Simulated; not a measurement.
System: BeNi (Pm-3m), space group Pm-3m.

The structure is cubic, space group Pm-3m (No. 221). Conventional cell: a = 2.583 Å, b = 2.583 Å, c = 2.583 Å, α = 90.00°, β = 90.00°, γ = 90.00°. Be has 8 Ni at 2.24 Å nearest. Ni has 8 Be at 2.24 Å nearest. Farther neighbours are not listed.

```yaml
crystal:
  lattice:
    - [2.58307, 0.00000, 0.00000]
    - [0.00000, 2.58307, 0.00000]
    - [0.00000, 0.00000, 2.58307]
  atoms:
    - { symbol: Be, position: [0.00000, 0.00000, 0.00000] }
    - { symbol: Ni, position: [0.50000, 0.50000, 0.50000] }
```

Method: DFT PBEsol, scalar-relativistic, plane waves, PAW; PAW set soft_1. Run with cutoff 420 eV, 16×16×16 k-mesh, Methfessel-Paxton occupations, smearing width 0.2 eV, PAW set soft 1. This run has no spin polarisation, although Ni can carry a moment. With no gap, or one that is small against the smearing, the frequencies hang on the k mesh and the smearing, most of all near Kohn anomalies. The phonon runs are without spin polarisation, although Ni often carries a moment. The PAW files were made for PBE and serve the other functionals too.

Patterns of degenerate modes are one choice out of their space.

**Question.** What does the calculation give for the vibrational modes at Γ?

2 atoms give 6 modes, of which three are translations at zero and 3 are optical. In the optical mode the centre of mass rests, so Be takes the share M(Ni)/(M(Be) + M(Ni)) = 87 % of the kinetic energy. The highest mode in this list at Γ lies at 498.9 cm⁻¹.

Modes at Γ, with each element's share of the kinetic energy:

```tsv
mode	frequency (cm⁻¹)	symmetry	Be %	Ni %
1	0.0	acoustic	13	87
2	0.0	acoustic	13	87
3	0.0	acoustic	13	87
4	498.9	T1u	87	13
5	498.9	T1u	87	13
6	498.9	T1u	87	13
```

Displacements in mode 4 (498.9 cm⁻¹), the largest set to 1:
```
Be1  1.00  0.00  0.00
Ni2 -0.15  0.00  0.00
```

The run (DFPT phonons, PBEsol, BeNi, 2 atoms, k-mesh 16×16×16, cutoff 420 eV) took 7.1 s on 4 threads of Arm Neoverse V2, shared host.

[Logs are printed without paths, hosts, clocks, repeated set-up lines and the standing remarks that a program may print on its own settings, such as how far it seeks lower states.]

[Hosts, paths, dates, database ids (printed as entryN), source tags and the programs' standing remarks are cut or masked in the printed files.]
